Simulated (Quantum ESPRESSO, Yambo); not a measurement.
Planning a run of Quantum ESPRESSO 7.5 on MoSe2 (P6_3/mmc). The input:

```
&control
  calculation = 'scf'
  prefix = 'x'
  outdir = 'o'
  pseudo_dir = 'pseudo'
/
&system
  ibrav = 0
  nat = 6
  ntyp = 2
  ecutwfc = 104.0
  nbnd = 69
  force_symmorphic = .true.
/
&electrons
  conv_thr = 1e-10
  electron_maxstep = 80
  mixing_beta = 0.5
/
ATOMIC_SPECIES
  Mo 95.95 Mo.upf
  Se 78.971 Se.upf
CELL_PARAMETERS angstrom
  3.2880000000 0.0000000000 0.0000000000
  -1.6440000000 2.8474915276 0.0000000000
  0.0000000000 0.0000000000 12.9000000000
ATOMIC_POSITIONS crystal
  Mo 0.3333333333 0.6666666667 0.2500000000
  Mo 0.6666666667 0.3333333333 0.7500000000
  Se 0.3333333333 0.6666666667 0.6202353163
  Se 0.6666666667 0.3333333333 0.1202353163
  Se 0.3333333333 0.6666666667 0.8797646837
  Se 0.6666666667 0.3333333333 0.3797646837
K_POINTS automatic
  6 6 2 0 0 0
```

The database entry behind the starting cell has ideal inner coordinates that were not refined, so it need not match the best structure at ambient conditions.

```sh
OMP_NUM_THREADS=1 mpirun -n 4 pw.x -nk 4 -in pw.in > pw.out
```

**Question.** How long will it take on 4 MPI ranks of Arm Neoverse V2, shared host, and how much memory?

It took 87 s; on shared hardware allow 44 s to 2.9 min. Peak host memory was 1 GiB.

[Paths, hosts, dates, memory and timing lines, banners, echoed tables and standing remarks are left out of the program output.]

[Logs are printed without paths, hosts, clocks, repeated set-up lines and the standing remarks that a program may print on its own settings, such as how far it seeks lower states.]

[Runs of the session that timed out or met a known fault of the program may be left out.]

[Hosts, paths, dates, database ids (printed as entryN), source tags and the programs' standing remarks are cut or masked in the printed files.]
